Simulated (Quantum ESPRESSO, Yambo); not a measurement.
# Quasiparticle gap of LiBr (Fm-3m) in Yambo, part 2 of 2

How does a plane-wave GW calculation on LiBr (Fm-3m) run from the first input to the gap?

Quantum ESPRESSO 7.5 and Yambo 5.3.0; PBE and many-body steps on it, plane waves. Known limits of the many-body steps: not at the basis limit; no spin-orbit coupling.

So far. Step 2 (Ground state): The gap is direct, at Γ. Step 3 (Bands along the symmetry lines): The gap is 4.933 eV, −0.005 eV from the run before at this level.

### 4. Empty states on the mesh, 6×6×6 mesh, 183 bands

Level of this step: DFT, PBE, plane waves, norm-conserving pseudopotentials (Quantum ESPRESSO).

The sums over transitions need many empty states on a uniform mesh; this step solves for them.

File pw.in:

```
&control
  calculation = 'nscf'
  prefix = 'x'
  outdir = 'o'
  pseudo_dir = 'pseudo'
/
&system
  ibrav = 0
  nat = 2
  ntyp = 2
  ecutwfc = 76.0
  nbnd = 183
  force_symmorphic = .true.
/
&electrons
  conv_thr = 1e-9
  electron_maxstep = 80
  diago_full_acc = .true.
  diago_thr_init = 5e-6
/
ATOMIC_SPECIES
  Li 6.94 Li.upf
  Br 79.904 Br.upf
CELL_PARAMETERS angstrom
  0.0000000000 2.7506500000 2.7506500000
  2.7506500000 0.0000000000 2.7506500000
  2.7506500000 2.7506500000 0.0000000000
ATOMIC_POSITIONS crystal
  Li 0.0000000000 0.0000000000 0.0000000000
  Br 0.5000000000 0.5000000000 0.5000000000
K_POINTS automatic
  6 6 6 0 0 0
```

Run with:

```bash
$ OMP_NUM_THREADS=1 mpirun -n 4 pw.x -nk 4 -in pw.in > pw.out
```

What it wrote:

```text
[banner, memory and clock lines left out]
Program PWSCF v.7.5 starts

     Atomic positions and unit cell read from directory:
     o/x.save/

     Message from routine setup:
     using ibrav=0 with symmetry is DISCOURAGED, use correct ibrav instead

     G-vector sticks info

     bravais-lattice index     =            0
     lattice parameter (alat)  =       7.3510  a.u.
     unit-cell volume          =     280.8876 (a.u.)^3
     number of atoms/cell      =            2
     number of atomic types    =            2
     number of electrons       =        20.00
     number of Kohn-Sham states=          183
     kinetic-energy cutoff     =      76.0000  Ry
     charge density cutoff     =     304.0000  Ry
     Exchange-correlation= PBE
                           (   1   4   3   4   0   0   0)

     celldm(1)=   7.351047  celldm(2)=   0.000000  celldm(3)=   0.000000
     celldm(4)=   0.000000  celldm(5)=   0.000000  celldm(6)=   0.000000

     crystal axes: (cart. coord. in units of alat)
               a(1) = (   0.000000   0.707107   0.707107 )
               a(2) = (   0.707107   0.000000   0.707107 )
               a(3) = (   0.707107   0.707107   0.000000 )

     reciprocal axes: (cart. coord. in units 2 pi/alat)
               b(1) = ( -0.707107  0.707107  0.707107 )
               b(2) = (  0.707107 -0.707107  0.707107 )
               b(3) = (  0.707107  0.707107 -0.707107 )
     Pseudo is Norm-conserving, Zval =  3.0
     Generated using ONCVPSP code by D. R. Hamann
     Using radial grid of 1944 points,  4 beta functions with:
     Pseudo is Norm-conserving + core correction, Zval = 17.0
     Generated using ONCVPSP code by D. R. Hamann
     Using radial grid of 1098 points,  6 beta functions with:
     Li                3.00     6.94000     Li( 1.00)
     Br               17.00    79.90400     Br( 1.00)

     48 Sym. Ops., with inversion, found

   Cartesian axes

     site n.     atom                  positions (alat units)
         1        Li     tau(   1) = (   0.0000000   0.0000000   0.0000000  )
         2        Br     tau(   2) = (   0.7071068   0.7071068   0.7071068  )

     number of k points=    16
                       cart. coord. in units 2pi/alat
        k(    1) = (   0.0000000   0.0000000   0.0000000), wk =   0.0092593
        k(    2) = (   0.1178511   0.1178511  -0.1178511), wk =   0.0740741
        k(    3) = (   0.2357023   0.2357023  -0.2357023), wk =   0.0740741
[...]
[... 4 further rows ...]
        k(   15) = (  -0.1178511  -0.3535534   0.5892557), wk =   0.2222222
        k(   16) = (  -0.7071068   0.2357023   0.0000000), wk =   0.1111111

     Dense  grid:    25125 G-vectors     FFT dimensions: (  45,  45,  45)

     The potential is recalculated from file :
     o/x.save/charge-density

     Starting wfcs are   11 randomized atomic wfcs +  172 random wfcs

     Band Structure Calculation

     End of band structure calculation

          k = 0.0000 0.0000 0.0000 (  3143 PWs)   bands (ev):

   -55.1748 -55.1748 -55.1721 -55.1721 -55.1721 -40.6647  -9.7462   3.6882
     3.6882   3.6882   8.6263  14.2095  14.2095  14.2095  15.9383  15.9383
    15.9383  16.9235  16.9235  17.6403  25.9515  33.1193  33.1193  33.1193
[...]
[... 11 further rows ...]
[...]
147.8191 149.7518 151.7833 151.7833 154.1358 154.1358 154.1359

          k = 0.1179 0.1179-0.1179 (  3122 PWs)   bands (ev):

[...]
[... 11 further rows ...]
[...]
146.0208 147.0613 147.9114 150.5484 150.5484 152.3244 152.3244

          k = 0.2357 0.2357-0.2357 (  3136 PWs)   bands (ev):

[...]
76.5184  76.6507  76.6507  77.9797  78.3263  78.7152  78.7152  82.2805
     [... 11 further rows ...]
   142.1846 142.1846 142.4484 144.3584 144.3584 145.1192 145.1192 145.3436
   146.7528 147.6416 147.8736 147.8736 148.5492 148.5492 149.2971

          k =-0.3536-0.3536 0.3536 (  3142 PWs)   bands (ev):

     [... further k-points ...]

     highest occupied, lowest unoccupied level (ev):     3.6882    8.6263

     XML data file, pseudopotentials, collected wavefunctions
```

Wall time 9.1 s (4 MPI ranks of AMD EPYC 9R45, shared host); peak memory 0.43 GiB.

Numbers from this step:

* gap: 4.938 eV
* k of the valence top: 0, 0, 0
* k of the conduction bottom: 0, 0, 0
* least direct gap: 4.938 eV
* k points computed: 16
* lowest point of the top converged band, above the valence top: 140.2566 eV

On this mesh the gap is 4.938 eV.

### 5. Conversion and set-up

This step: Yambo 5.3.0; conversion and set-up on PBE, plane waves, norm-conserving pseudopotentials.

The states are converted to the many-body program's format and the q mesh is built.

Run with:

```bash
$ (cd o/x.save; p2y > p2y.log; mv SAVE ../..); yambo > setup.log
```

What it wrote:

```text
 Yambo, version 5.3.0

 [02] CORE Variables Setup
 =========================

  [02.01] Unit cells
  ==================

  Cell kind             :  FCC
  Atoms in the cell     :  Li  Br
  number of Li atoms    :  1
  number of Br atoms    :  1

  List of atomic masses
  Mass of Li    :  6.940000
  Mass of Br    :  79.90400

  List of atomic coordinates    : [cc]
  Li1       :  0.000000  0.000000  0.000000  order 1
  Br1       :  5.197975  5.197975  5.197975  order 2

  Alat factors          :  5.197975  5.197975  5.197975 [a.u.]
  Direct lattice volume :  280.8876 [a.u.]
  Direct lattice vectors:  A[ 1 ]  A[ 2 ]  A[ 3 ]
   A[ 1 ]:  0.000000  1.000000  1.000000  [iru]
   0.000000  5.197975  5.197975  [cc]
   A[ 2 ]:  1.000000  0.000000  1.000000  [iru]
   5.197975  0.000000  5.197975  [cc]
   A[ 3 ]:  1.000000  1.000000  0.000000  [iru]
   5.197975  5.197975  0.000000  [cc]

  Recip. lattice volume :  0.883094 [a.u.]
  Recip. lattice vectors:  B[ 1 ]  B[ 2 ]  B[ 3 ]
   B[ 1 ]: -0.500000  0.500000  0.500000  [iku]
  -0.604388  0.604388  0.604388  [cc]
   B[ 2 ]:  0.500000 -0.500000  0.500000  [iku]
   0.604388 -0.604388  0.604388  [cc]
   B[ 3 ]:  0.500000  0.500000 -0.500000  [iku]
   0.604388  0.604388 -0.604388  [cc]

  [02.02] Symmetries
  ==================

  Inversion symmetry    : yes
  Spatial inversion     : yes
  Inversion index       :  25
  K-space Time-reversal : no
  Magnetic symmetries   : no
  Group table correct   : yes
  Symmetries units      :  [cc]

   [S  1]:   1.0000     -0.65936E-17 -0.65936E-17 -0.65936E-17   1.0000      0.65936E-17  0.65936E-17  0.65936E-17   1.0000
   [S  2]:  -1.0000      0.65936E-17 -0.65936E-17  0.65936E-17  -1.0000      0.65936E-17 -0.65936E-17 -0.65936E-17   1.0000
   [S  3]:  -1.0000     -0.65936E-17  0.65936E-17  0.65936E-17   1.0000     -0.65936E-17 -0.65936E-17  0.65936E-17  -1.0000
[...]
[... 36 further rows ...]
   [S 47]: -0.65936E-17   1.0000      0.65936E-17  0.65936E-17 -0.65936E-17  -1.0000       1.0000      0.65936E-17 -0.65936E-17
   [S 48]: -0.65936E-17  -1.0000     -0.65936E-17  0.65936E-17  0.65936E-17   1.0000       1.0000     -0.65936E-17  0.65936E-17

  [02.03] Reciprocal space
  ========================

  nG shells         :  280
  nG charge         :  25125
  nG WFs            :   3971
  nC WFs            :  3158
  G-vecs. in first 28 shells:  [ Number ]
     1    9   15   27   51   59   65   89  113
    137   169   181   229   259   283   307   331   339
    387   411   459   531   537   561   609   645   701
    725
  ...
  Shell energy in first 28 shells:  [ mHa ]
    0.00000      547.927      730.569      1461.14      2009.07      2191.71      2922.28      3470.20      3652.85
    4383.42      4931.34      5844.55      6392.48      6575.12      7305.69      7853.62      8036.26      8766.83
[...]
==============================

  [X] === General ===
  [X] Electronic Temperature                        :  0.000000  0.000000 [eV K]
  [X] Bosonic    Temperature                        :  0.000000  0.000000 [eV K]
  [X] Finite Temperature mode                       : no
  [X] El. density                                   :  0.48050E+24 [cm-3]
  [X] Fermi Level                                   :  3.688161 [eV]

  [X] === Gaps and Widths ===
  [X] Conduction Band Min                           :  4.938102 [eV]
  [X] Valence Band Max                              :  0.000000 [eV]
  [X] Filled Bands                                  :  10
  [X] Empty Bands                                   :   11  183
  [X] Direct Gap                                    :  4.938102 [eV]
  [X] Direct Gap localized at k                     :  1
  [X] Indirect Gap                                  :  4.938102 [eV]
  [X] Indirect Gap between kpts                     :  1  1
  [X] Last valence band width                       :  1.136060 [eV]
  [X] 1st conduction band width                     :  2.744105 [eV]

  E @ K [ 1]:  [eV]
   -58.863      -58.863      -58.860      -58.860      -58.860      -44.353      -13.434     -0.10911E-10
  -0.31759E-11   0.0000       4.9381       10.521       10.521       10.521       12.250       12.250
   12.25016  13.23536  13.23536  13.95210  22.26329  29.43113  29.43113  29.43113
  occ @ K [ 1]
[...]
E @ K [ 2]:  [eV]
[...]
occ @ K [ 2]
[...]
E @ K [ 3]:  [eV]
[...]
occ @ K [ 3]
[...]
E @ K [ 8]:  [eV]
[...]
occ @ K [ 8]
[...]
E @ K [ 9]:  [eV]
[...]
occ @ K [ 9]
[...]
E @ K [10]:  [eV]
[...]
occ @ K [10]
[...]
E @ K [11]:  [eV]
[...]
occ @ K [11]
[...]
E @ K [12]:  [eV]
[...]
occ @ K [12]
[...]
E @ K [13]:  [eV]
[...]
occ @ K [13]
[...]
E @ K [14]:  [eV]
[...]
occ @ K [14]
[...]
E @ K [15]:  [eV]
[...]
occ @ K [15]
[...]
E @ K [16]:  [eV]
[...]
occ @ K [16]
[...]
2.000000  2.000000  0.000000  0.000000  0.000000  0.000000  0.000000  0.000000
   0.000000  0.000000  0.000000  0.000000  0.000000  0.000000  0.000000  0.000000

 [03] Transferred momenta grid and indexing
 ==========================================

 IBZ Q-points                                      :  16
 BZ  Q-points                                      :  216

 K/Q-points units:
 rlu = crystal or reduced units; cc = cartesian coordinates; iku = interal k-units

 Q [ 1]         [rlu]:  0.000000  0.000000  0.000000
 Q [ 2]         [rlu]: -0.25020E-16 -0.25020E-16  0.16667
 Q [ 3]         [rlu]: -0.50040E-16 -0.50040E-16  0.33333
[...]
Q [ 8]         [rlu]:  0.65472E-16  0.16667     -0.33333
 Q [ 9]         [rlu]: -0.54711E-17  0.16667     -0.16667
 Q [10]         [rlu]: -0.17211E-17  0.33333      0.33333
     [... 4 further rows ...]
 Q [15]         [rlu]:  0.166667  0.333333 -0.333333
 Q [16]         [rlu]:  0.166667 -0.500000 -0.333333

  [03.01] X indexes
  =================

   [03.01.01] Sigma indexes
   ========================

 [06] Game Over & Game summary
```

### 6. Screening and self-energy, 6×6×6 mesh, 183 bands, screening to 210.9 eV

G0W0 replaces the xc potential by the self-energy, built once from these orbitals. Only a window of levels is corrected, while the sums run over the empty bands that the input names.

This step: G0W0 on PBE, plane waves, norm-conserving pseudopotentials.

File gw1.in:

```
HF_and_locXC
gw0
dyson
ppa
em1d
rim_cut
RandQpts= 1000000
RandGvec= 1 RL
EXXRLvcs= 76 Ry
VXCRLvcs= 304 Ry
Chimod= "HARTREE"
% BndsRnXp
 1 | 183 |
%
NGsBlkXp= 15.5 Ry
% LongDrXp
 1 | 1 | 1 |
%
% GbndRnge
 1 | 183 |
%
DysSolver= "n"
ExtendOut
PPAPntXp= 27.21138 eV
% QPkrange
 1 | 1 | 9 | 12 |
%
```

Run with:

```bash
$ OMP_NUM_THREADS=1 mpirun -n 4 yambo -F gw1.in -J gw1 -C gw1 > gw1.log
```

What it wrote:

```text
 Yambo, version 5.3.0

 [02] CORE Variables Setup
 =========================

  [... cell, symmetries and grids as in the set-up ...]

  [02.05] Energies & Occupations
  ==============================

  [X] === General ===
  [X] Electronic Temperature                        :  0.000000  0.000000 [eV K]
  [X] Bosonic    Temperature                        :  0.000000  0.000000 [eV K]
  [X] Finite Temperature mode                       : no
  [X] El. density                                   :  0.48050E+24 [cm-3]
  [X] Fermi Level                                   :  3.688161 [eV]

  [X] === Gaps and Widths ===
  [X] Conduction Band Min                           :  4.938102 [eV]
  [X] Valence Band Max                              :  0.000000 [eV]
  [X] Filled Bands                                  :  10
  [X] Empty Bands                                   :   11  183
  [X] Direct Gap                                    :  4.938102 [eV]
  [X] Direct Gap localized at k                     :  1
  [X] Indirect Gap                                  :  4.938102 [eV]
  [X] Indirect Gap between kpts                     :  1  1
  [X] Last valence band width                       :  1.136060 [eV]
  [X] 1st conduction band width                     :  2.744105 [eV]

 [03] Transferred momenta grid and indexing
 ==========================================

 IBZ Q-points                                      :  16
 BZ  Q-points                                      :  216

 K/Q-points units:
 rlu = crystal or reduced units; cc = cartesian coordinates; iku = interal k-units

 Q [ 1]         [rlu]:  0.000000  0.000000  0.000000
 Q [ 2]         [rlu]: -0.25020E-16 -0.25020E-16  0.16667
 Q [ 3]         [rlu]: -0.50040E-16 -0.50040E-16  0.33333
 Q [ 4]         [rlu]:  0.19549E-16  0.19549E-16 -0.50000
 Q [ 5]         [rlu]: -0.12341E-16  0.16667      0.16667
 Q [ 6]         [rlu]: -0.20583E-17  0.16667      0.33333
 Q [ 7]         [rlu]: -0.31872E-16  0.16667      0.50000
 Q [ 8]         [rlu]:  0.65472E-16  0.16667     -0.33333
 Q [ 9]         [rlu]: -0.54711E-17  0.16667     -0.16667
 Q [10]         [rlu]: -0.17211E-17  0.33333      0.33333
     [... 4 further rows ...]
 Q [15]         [rlu]:  0.166667  0.333333 -0.333333
 Q [16]         [rlu]:  0.166667 -0.500000 -0.333333

 [04] Coloumb potential Random Integration (RIM)
 ===============================================

  [04.01] RIM initialization
  ==========================

  * Diagonal components only detected *

  8 x (sBL volume)        :  0.032707 [a.u.]
  sBZ random points       :  1000000
  Points outside the sBZ  :   7999624
  RL volume               :  0.883094 [a.u.]
  Integrated volume       :  0.883136 [a.u.]

  [04.02] RIM integrals
  =====================

  Gamma point sphere radius             :  0.058009 [a.u.]
  Points outside the sphere             :   799635
  [Int_sBZ(q=0) 1/q^2]*(Vol_sBZ)^(-1/3) =:  7.763403
                                 should be <:  7.795600

  Summary of Coulomb integrals for non-metallic bands |Q|[au] RIM/Bare

  Q [1] 0.100000E-4 0.995870 * Q [2] 0.174472 1.064252
  Q [5] 0.201463 1.063621 * Q [9] 0.284911 1.026387
  Q [6] 0.334088 1.018937 * Q [3] 0.348943 1.016307
  Q [10] 0.402925 1.013309 * Q [8] 0.439078 1.010912
  Q [14] 0.450484 1.010147 * Q [7] 0.493481 1.008295
  Q [11] 0.523415 1.007596 * Q [4] 0.523415 1.007596
  Q [12] 0.569822 1.006547 * Q [15] 0.595934 1.005996
  Q [13] 0.604388 1.005640 * Q [16] 0.637081 1.004971

 [05] Dipoles
 ============

  [05.01] Setup: observables and procedures
  =========================================

 [06] Dynamic Dielectric Matrix (PPA)
 ====================================

 [WR./gw1//ndb.pp]---------------------------------------------------------------
  Brillouin Zone Q/K grids (IBZ/BZ)                :   16  216   16  216
  RL vectors                                       :   4015 [WF]
  Coulomb cutoff potential                         : none
  Electronic Temperature                           :  0.000000 [K]
  Bosonic    Temperature                           :  0.000000 [K]
  PPA    diel. fun.  energies                      : Perdew, Burke & Ernzerhof(X)+Perdew, Burke & Ernzerhof(C)
  wavefunctions                                    : Perdew, Burke & Ernzerhof(X)+Perdew, Burke & Ernzerhof(C)
  Global Gauge                                     : length
  X matrix size                                    :   331
  X band range                                     :    1  183
  X e/h energy range                               : -1.000000 -1.000000 [eV]
  X Time ordering                                  : R
  X Hxc Kernel                                     : HARTREE
  X Drude frequency                                :  0.000000  0.000000
  X poles                                          :  100.0000 [o/o]
  RL vectors in the sum                            :   4015
  [r,Vnl] included                                 : yes
  Field direction                                  :  0.577350E-5  0.577350E-5  0.577350E-5
  BZ energy Double Grid                            : no
  BZ energy DbGd points                            : 0
  BZ Q point size factor                           : -1.000000
  X Optical Averaged directions                    : none

 [07] Local Exchange-Correlation + Non-Local Fock
 ================================================

 [VXC] Plane waves :  25125
 [EXS] Plane waves :   3215

 QP @ state[ 1 ] K range:  1  1
 QP @ state[ 1 ] b range:   9  12

 [xc] Functional : Perdew, Burke & Ernzerhof(X)+Perdew, Burke & Ernzerhof(C)
 [xc] LIBXC used to calculate xc functional
  PP Number of Atomic Species                      :  2
  NLCC RL compoments                               :  25125
  PP Number of Atomic Species                      :  2
  NLCC RL compoments                               :  25125

 [xc] E_xc :  -14.20191 [Ha]
      E_xc :  -28.40381 [Ry]

  Local XC kind (lXC) : Perdew, Burke & Ernzerhof(X)+Perdew, Burke & Ernzerhof(C)
  Non-Local XC kind (nlXC) : Hartree-Fock

  Corrections @ K [1] :  [eV]
 <9|nlXC|9> = -20.03293  0.75485E-18 <9|lXC|9> = -14.96654  0.000000
 <10|nlXC|10> = -20.03288 -0.40826E-17 <10|lXC|10> = -14.96654  0.61956E-16
 <11|nlXC|11> = -6.028811  0.19654E-18 <11|lXC|11> = -9.805327  0.000000
 <12|nlXC|12> = -3.750090 -0.51293E-18 <12|lXC|12> = -8.713965  0.000000

 [08] Dyson equation: Newton solver
 ==================================

  [08.01] G0W0 (W PPA)
  ====================

  [  GW  ] Bands range     :    1  183
  [GW/PPA] G damping       :  0.100000 [eV]

  QP @ state[ 1 ] K range:  1  1
  QP @ state[ 1 ] b range:   9  12

   Sc/G bands                                       :    1  183
   Sc/G damping                                     :  0.100000 ev
   Sc bands terminator                              : no
   Sx RL components                                 :   3215

   QP @ state[ 1 ] K range                          :  1  1
   QP @ state[ 1 ] b range                          :   9  12
   GF energies kind                                 : Perdew, Burke & Ernzerhof(X)+Perdew, Burke & Ernzerhof(C)
   GF WF`s kind                                     : Perdew, Burke & Ernzerhof(X)+Perdew, Burke & Ernzerhof(C)
   Xs energies kind                                 : Perdew, Burke & Ernzerhof(X)+Perdew, Burke & Ernzerhof(C)
   Xs WF`s kind                                     : Perdew, Burke & Ernzerhof(X)+Perdew, Burke & Ernzerhof(C)

 [11] Game Over & Game summary
```

This step gave:

```
G0W0 gap on the points computed              : 7.895 eV
starting gap on the mesh                     : 4.938 eV
k of the valence top                         : 0, 0, 0
k of the conduction bottom                   : 0, 0, 0
least direct G0W0 gap on the computed points : 7.895 eV
Z at the valence top                         : 0.8178
Z at the conduction bottom                   : 0.8488
```

The gap on the mesh goes from 4.94 eV to 7.90 eV, a correction of +2.96 eV.

Limits: finite bands, cutoff and mesh; no spin-orbit coupling. v1 is the top filled band, c1 the lowest empty one. Levels before and after the correction, in eV, zero at the valence-band top of each column:

|  | conduction bottom | valence top |
| --- | --- | --- |
| Kohn-Sham | 4.94 | 0.00 |
| G0W0 | 7.90 | 0.00 |

|  | level | energy (eV) |
| --- | --- | --- |
| Kohn-Sham | Γ v2-v1 | 0.000 |
| Kohn-Sham | Γ c1 | 4.938 |
| Kohn-Sham | Γ c2 | 10.521 |
| G0W0 | Γ v2-v1 | 0.000 |
| G0W0 | Γ c1 | 7.895 |
| G0W0 | Γ c2 | 14.099 |

### 7. Where the time went

Times are wall times on the hardware named with each run, good to a factor of about two.

| step | time | memory (GiB) |
| --- | --- | --- |
| ground state | 2.5 s | 0.27 |
| bands along the symmetry lines | 2.1 s | 0.24 |
| empty states on the mesh | 9.1 s | 0.43 |

### 8. What came out

| Property | Result |
| --- | --- |
| PBE gap | 4.93 eV, indirect (only 5 meV under the direct gap) |
| G0W0 gap on the mesh | 7.90 eV |
| GW settings | 6×6×6 mesh, 183 bands, screening to 210.9 eV, Godby-Needs plasmon pole |
| known limits | not at the basis limit; no spin-orbit coupling |

G0W0 moves the gap on the mesh from 4.94 eV to 7.90 eV (+2.96 eV), with Z of 0.82 and 0.85 at the edges. Only 1 of the mesh's irreducible points was corrected, so a valley elsewhere could overtake. The dearest step here is «screening and self-energy». Bands and cutoff are finite, so the gap is not at the basis limit. The miss can reach some tenths of an eV and take either sign; the mesh is an error of its own. In the G0W0 run levels were corrected at 1 k point alone, so a gap called «on the mesh» is the least over those, and an edge elsewhere would be missed. The many-body steps are scalar-relativistic: spin-orbit coupling is not in them.

[Paths, hosts, dates, memory and timing lines, banners, echoed tables and standing remarks are left out of the program output.]

[Logs are printed without paths, hosts, clocks, repeated set-up lines and the standing remarks that a program may print on its own settings, such as how far it seeks lower states.]

[Runs of the session that timed out or met a known fault of the program may be left out.]

[Hosts, paths, dates, database ids (printed as entryN), source tags and the programs' standing remarks are cut or masked in the printed files.]
